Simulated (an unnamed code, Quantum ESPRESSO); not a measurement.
# HgS (Fm-3m): what goes wrong in a phonon run, part 2 of 2

Aim: a sound run on HgS (Fm-3m), then inputs with one fault each.

Quantum ESPRESSO 7.5; DFT PBEsol, scalar-relativistic, plane waves, GBRV ultrasoft pseudopotentials.

So far. Step 3 (Linear response at Γ): The acoustic modes at Γ come out as far as 7.1 cm⁻¹ from zero, where they should vanish, a small numerical error.

### Step 5. Linear response at Γ: one k-point

The response is run on the faulty ground state of the step before.

It starts from a fresh copy of the ground state of step 4.

ph.in reads:

```
phonons
&INPUTPH
  prefix       = 'x'
  outdir       = './tmp'
  fildyn       = 'b.dyn'
  tr2_ph       = 1.0d-18
  alpha_mix(1) = 0.4
  nmix_ph      = 8
  niter_ph     = 50
/
0.000000000 0.000000000 0.000000000
```

Started as:

```console
$ OMP_NUM_THREADS=1 mpirun -n 4 ph.x -nk 1 -in ph.in > ph.out
```

The log of the run:

```text
[banners, grids, parts of the stress and lines that vanish by symmetry left out]
[banner, memory and clock lines left out]
Program PHONON v.7.5

     ./tmp/x.save/

     IMPORTANT: XC functional enforced from input :
     Exchange-correlation= PBESOL
                           (   1   4  10   8   0   0   0)
     Any further DFT definition will be discarded
     Please, verify this is what you really want

     Reading collected, re-writing distributed wavefunctions in ./tmp/

     Number and degeneracy of irreps per q-point
       N         xq(1)         xq(2)         xq(3)   N irreps
       1   0.000000000   0.000000000   0.000000000       6
     No degeneracy

     Calculation of q =    0.0000000   0.0000000   0.0000000

     phonons

     bravais-lattice index     =            2
     lattice parameter (alat)  =      10.3104  a.u.
     unit-cell volume          =     274.0098 (a.u.)^3
     number of atoms/cell      =            2
     number of atomic types    =            2
     kinetic-energy cut-off    =      40.0000  Ry
     charge density cut-off    =     240.0000  Ry
     convergence threshold     =      1.0E-18
     beta                      =       0.4000
     number of iterations used =            8
     Exchange-correlation= PBESOL
                           (   1   4  10   8   0   0   0)

     celldm(1)=   10.31040  celldm(2)=    0.00000  celldm(3)=    0.00000
     celldm(4)=    0.00000  celldm(5)=    0.00000  celldm(6)=    0.00000

     crystal axes: (cart. coord. in units of alat)
               a(1) = ( -0.5000  0.0000  0.5000 )
               a(2) = (  0.0000  0.5000  0.5000 )
               a(3) = ( -0.5000  0.5000  0.0000 )

     reciprocal axes: (cart. coord. in units 2 pi/alat)
               b(1) = ( -1.0000 -1.0000  1.0000 )
               b(2) = (  1.0000  1.0000  1.0000 )
               b(3) = ( -1.0000  1.0000 -1.0000 )

     Atoms inside the unit cell:

     Cartesian axes

     site n.  atom      mass           positions (alat units)
        1  Hg    200.5920   tau(    1) = (    0.00000    0.00000    0.00000  )
        2  S      32.0600   tau(    2) = (   -0.50000    0.50000    0.50000  )

     Computing dynamical matrix for
                    q = (   0.0000000   0.0000000   0.0000000 )

     49 Sym.Ops. (with q -> -q+G )

     G cutoff =  646.2526  (   4288 G-vectors)     FFT grid: ( 36, 36, 36)
     G cutoff =  430.8350  (   2342 G-vectors)  smooth grid: ( 30, 30, 30)

     number of k points=     1  Marzari-Vanderbilt smearing, width (Ry)=  0.0200
                       cart. coord. in units 2pi/alat
        k(    1) = (   0.0000000   0.0000000   0.0000000), wk =   2.0000000

     PseudoPot. # 1 for Hg read from file:
     ./pseudo/Hg.upf
     Pseudo is Ultrasoft + core correction, Zval = 12.0
     Using radial grid of  985 points,  6 beta functions with:
                l(1) =   0
                l(2) =   0
                l(3) =   1
                l(4) =   1
                l(5) =   2
                l(6) =   2
     Q(r) pseudized with  8 coefficients,  rinner =    2.000   2.000   2.000
                                                       2.000   2.000

     PseudoPot. # 2 for S  read from file:
     ./pseudo/S.upf
     Pseudo is Ultrasoft + core correction, Zval =  6.0
     Using radial grid of  907 points,  6 beta functions with:
                l(1) =   0
                l(2) =   0
                l(3) =   1
                l(4) =   1
                l(5) =   2
                l(6) =   2
     Q(r) pseudized with  8 coefficients,  rinner =    1.300   1.300   1.300
                                                       1.300   1.300

     Mode symmetry, O_h (m-3m)  point group:

     k=gamma and q=gamma tricks are used

     Atomic displacements:
     There are    6 irreducible representations

     Representation     1      1 modes -  To be done

     Representation     2      1 modes -  To be done

     Representation     3      1 modes -  To be done

     Representation     4      1 modes -  To be done

     Representation     5      1 modes -  To be done

     Representation     6      1 modes -  To be done

     Alpha used in Ewald sum =   2.4000

     Representation #   1 mode #   1

     Self-consistent Calculation

     Pert. #  1: Fermi energy shift (Ry) =    -8.4898E-07    -4.6061E-07

      thresh= 1.000E-02 alpha_mix =  0.400 |ddv_scf|^2 =  1.651E-05

     Pert. #  1: Fermi energy shift (Ry) =    -1.2318E-05    -6.6742E-06

      thresh= 4.063E-04 alpha_mix =  0.400 |ddv_scf|^2 =  1.132E-05

     Pert. #  1: Fermi energy shift (Ry) =     8.0010E-06     3.2354E-06

      thresh= 3.364E-04 alpha_mix =  0.400 |ddv_scf|^2 =  3.278E-06

     Pert. #  1: Fermi energy shift (Ry) =     2.8980E-06     1.3710E-06

      thresh= 1.810E-04 alpha_mix =  0.400 |ddv_scf|^2 =  2.577E-09

     Pert. #  1: Fermi energy shift (Ry) =    -7.8012E-06    -3.8089E-06

      thresh= 5.076E-06 alpha_mix =  0.400 |ddv_scf|^2 =  1.383E-10

     Pert. #  1: Fermi energy shift (Ry) =     1.4852E-05     7.2721E-06

      thresh= 1.176E-06 alpha_mix =  0.400 |ddv_scf|^2 =  3.152E-11

     Pert. #  1: Fermi energy shift (Ry) =    -2.1978E-05    -1.0578E-05

      thresh= 5.614E-07 alpha_mix =  0.400 |ddv_scf|^2 =  1.816E-11

     Pert. #  1: Fermi energy shift (Ry) =    -4.5187E-06    -2.1107E-06

      thresh= 4.261E-07 alpha_mix =  0.400 |ddv_scf|^2 =  8.810E-14

     Pert. #  1: Fermi energy shift (Ry) =     1.1595E-05     5.7001E-06

      thresh= 2.968E-08 alpha_mix =  0.400 |ddv_scf|^2 =  6.690E-14

     Pert. #  1: Fermi energy shift (Ry) =    -1.7567E-06    -7.6435E-07

      thresh= 2.587E-08 alpha_mix =  0.400 |ddv_scf|^2 =  2.441E-15

     Pert. #  1: Fermi energy shift (Ry) =     1.9606E-07     1.8057E-07

      thresh= 4.941E-09 alpha_mix =  0.400 |ddv_scf|^2 =  4.374E-16

     Pert. #  1: Fermi energy shift (Ry) =    -1.0581E-07     3.6772E-08

      thresh= 2.091E-09 alpha_mix =  0.400 |ddv_scf|^2 =  4.623E-17

     Pert. #  1: Fermi energy shift (Ry) =    -8.9560E-08     4.2169E-08

      thresh= 6.799E-10 alpha_mix =  0.400 |ddv_scf|^2 =  1.541E-17

     Pert. #  1: Fermi energy shift (Ry) =    -8.2764E-08     4.9503E-08

      thresh= 3.925E-10 alpha_mix =  0.400 |ddv_scf|^2 =  5.557E-18

[...]
End of self-consistent calculation

     Convergence has been achieved

     Representation #   2 mode #   2

     Self-consistent Calculation

[...]
End of self-consistent calculation

     Convergence has been achieved

     Representation #   3 mode #   3

     Self-consistent Calculation

[...]
End of self-consistent calculation

     Convergence has been achieved

     Representation #   4 mode #   4

     Self-consistent Calculation

[...]
End of self-consistent calculation

     Convergence has been achieved

     Representation #   5 mode #   5

     Self-consistent Calculation

[...]
End of self-consistent calculation

     Convergence has been achieved

     Representation #   6 mode #   6

     Self-consistent Calculation

[...]
Pert. #  1: Fermi energy shift (Ry) =     7.3083E-06     8.9428E-06

      thresh= 3.108E-08 alpha_mix =  0.400 |ddv_scf|^2 =  7.638E-14

     Pert. #  1: Fermi energy shift (Ry) =    -6.7002E-07    -7.9136E-07

      thresh= 2.764E-08 alpha_mix =  0.400 |ddv_scf|^2 =  1.120E-14

     Pert. #  1: Fermi energy shift (Ry) =    -2.9954E-08    -8.8364E-09

      thresh= 1.058E-08 alpha_mix =  0.400 |ddv_scf|^2 =  6.236E-16

     Pert. #  1: Fermi energy shift (Ry) =     5.7387E-08     9.7811E-08

      thresh= 2.497E-09 alpha_mix =  0.400 |ddv_scf|^2 =  3.943E-16

     Pert. #  1: Fermi energy shift (Ry) =    -1.6611E-08     7.5071E-09

      thresh= 1.986E-09 alpha_mix =  0.400 |ddv_scf|^2 =  1.383E-17

     Pert. #  1: Fermi energy shift (Ry) =    -1.0249E-08     1.5170E-08

      thresh= 3.719E-10 alpha_mix =  0.400 |ddv_scf|^2 =  8.323E-18

     Pert. #  1: Fermi energy shift (Ry) =    -1.3072E-08     1.1782E-08

      thresh= 2.885E-10 alpha_mix =  0.400 |ddv_scf|^2 =  6.642E-19

     End of self-consistent calculation

     Convergence has been achieved

     Number of q in the star =    1
     List of q in the star:
          1   0.000000000   0.000000000   0.000000000

     Diagonalizing the dynamical matrix

     q = (    0.000000000   0.000000000   0.000000000 )

 **************************************************************************
     freq (    1) =      -0.252787 [THz] =      -8.432068 [cm-1]
     freq (    2) =      -0.252695 [THz] =      -8.429013 [cm-1]
     freq (    3) =      -0.252463 [THz] =      -8.421273 [cm-1]
     freq (    4) =      11.146627 [THz] =     371.811459 [cm-1]
     freq (    5) =      11.146643 [THz] =     371.811993 [cm-1]
     freq (    6) =      11.146660 [THz] =     371.812554 [cm-1]
 **************************************************************************

     Mode symmetry, O_h (m-3m)  point group:

     freq (   1-   1) =         -8.4  [cm-1]   -->   ?
     freq (   2-   2) =         -8.4  [cm-1]   -->   ?
     freq (   3-   3) =         -8.4  [cm-1]   -->   ?
     freq (   4-   4) =        371.8  [cm-1]   -->   ?
     freq (   5-   5) =        371.8  [cm-1]   -->   ?
     freq (   6-   6) =        371.8  [cm-1]   -->   ?
```

The run ended normally, but on settings that are not sound.

The fault: one k-point; the modes run from -8 to 372 cm⁻¹, where the sound run has -7 to 150 cm⁻¹.

One point can't stand for the zone of a small cell; the mesh has to be converged.

### Step 6. Ground state: a potential file that isn't there

A fault is put into the input on purpose.

scf.in reads:

```
&CONTROL
  calculation = 'scf'
  prefix      = 'x'
  outdir      = './tmp'
  pseudo_dir  = './pseudo'
  tprnfor     = .true.
  tstress     = .true.
/
&SYSTEM
  ibrav       = 2
  celldm(1)   = 10.31039689
  nat         = 2
  ntyp        = 2
  ecutwfc     = 40.0
  ecutrho     = 240.0
  occupations = 'smearing'
  smearing    = 'mv'
  degauss     = 0.02
/
&ELECTRONS
  conv_thr         = 1.0d-10
  mixing_beta      = 0.7
  electron_maxstep = 60
/
ATOMIC_SPECIES
 Hg    200.5920  Hg.UPF
 S      32.0600  S.upf
ATOMIC_POSITIONS crystal
 Hg     0.000000000   0.000000000   0.000000000
 S      0.500000000   0.500000000   0.500000000
K_POINTS automatic
 12 12 12 0 0 0
```

Started as:

```console
$ OMP_NUM_THREADS=1 mpirun -n 4 pw.x -nk 4 -in scf.in > scf.out
```

The log of the run:

```text
[banner, memory and clock lines left out]
Program PWSCF v.7.5

 %%%%%%%%%%%%%%%%%%%%%%%%%%%%%%%%%%%%%%%%%%%%%%%%%%%%%%%%%%%%%%%%%%%%%%%%%%%%%%
     Error in routine readpp (1):
     file ./pseudo/Hg.UPF not found
 %%%%%%%%%%%%%%%%%%%%%%%%%%%%%%%%%%%%%%%%%%%%%%%%%%%%%%%%%%%%%%%%%%%%%%%%%%%%%%

     stopping ...
[abort message of the MPI launcher left out]
[abort message of the MPI launcher left out]

```

The program refused the input: “Error in routine readpp (1): file ./pseudo/Hg.UPF not found”.

The fault: a potential file that isn't there.

File names are case-sensitive and are looked up in pseudo_dir.

### Step 7. Summary of results

```
One k-point (pw.x)                       : ran to the end; the pressure is 26.71 GPa against -0.05400 GPa in the sound run
One k-point (ph.x)                       : ran to the end; the modes run from -8 to 372 cm⁻¹, where the sound run has -7 to 150 cm⁻¹
A potential file that isn't there (pw.x) : refused: Error in routine readpp (1): file ./pseudo/Hg.UPF not found
```

What this shows: An error message ends the chain for a potential file that isn't there. It runs on without an error for one k-point; there the results, not the exit status, have to be read.

[Host names and launcher messages were left out of these logs when they were recorded.]

[Logs are printed without paths, hosts, clocks, repeated set-up lines and the standing remarks that a program may print on its own settings, such as how far it seeks lower states.]

[Hosts, paths, dates, database ids (printed as entryN), source tags and the programs' standing remarks are cut or masked in the printed files.]
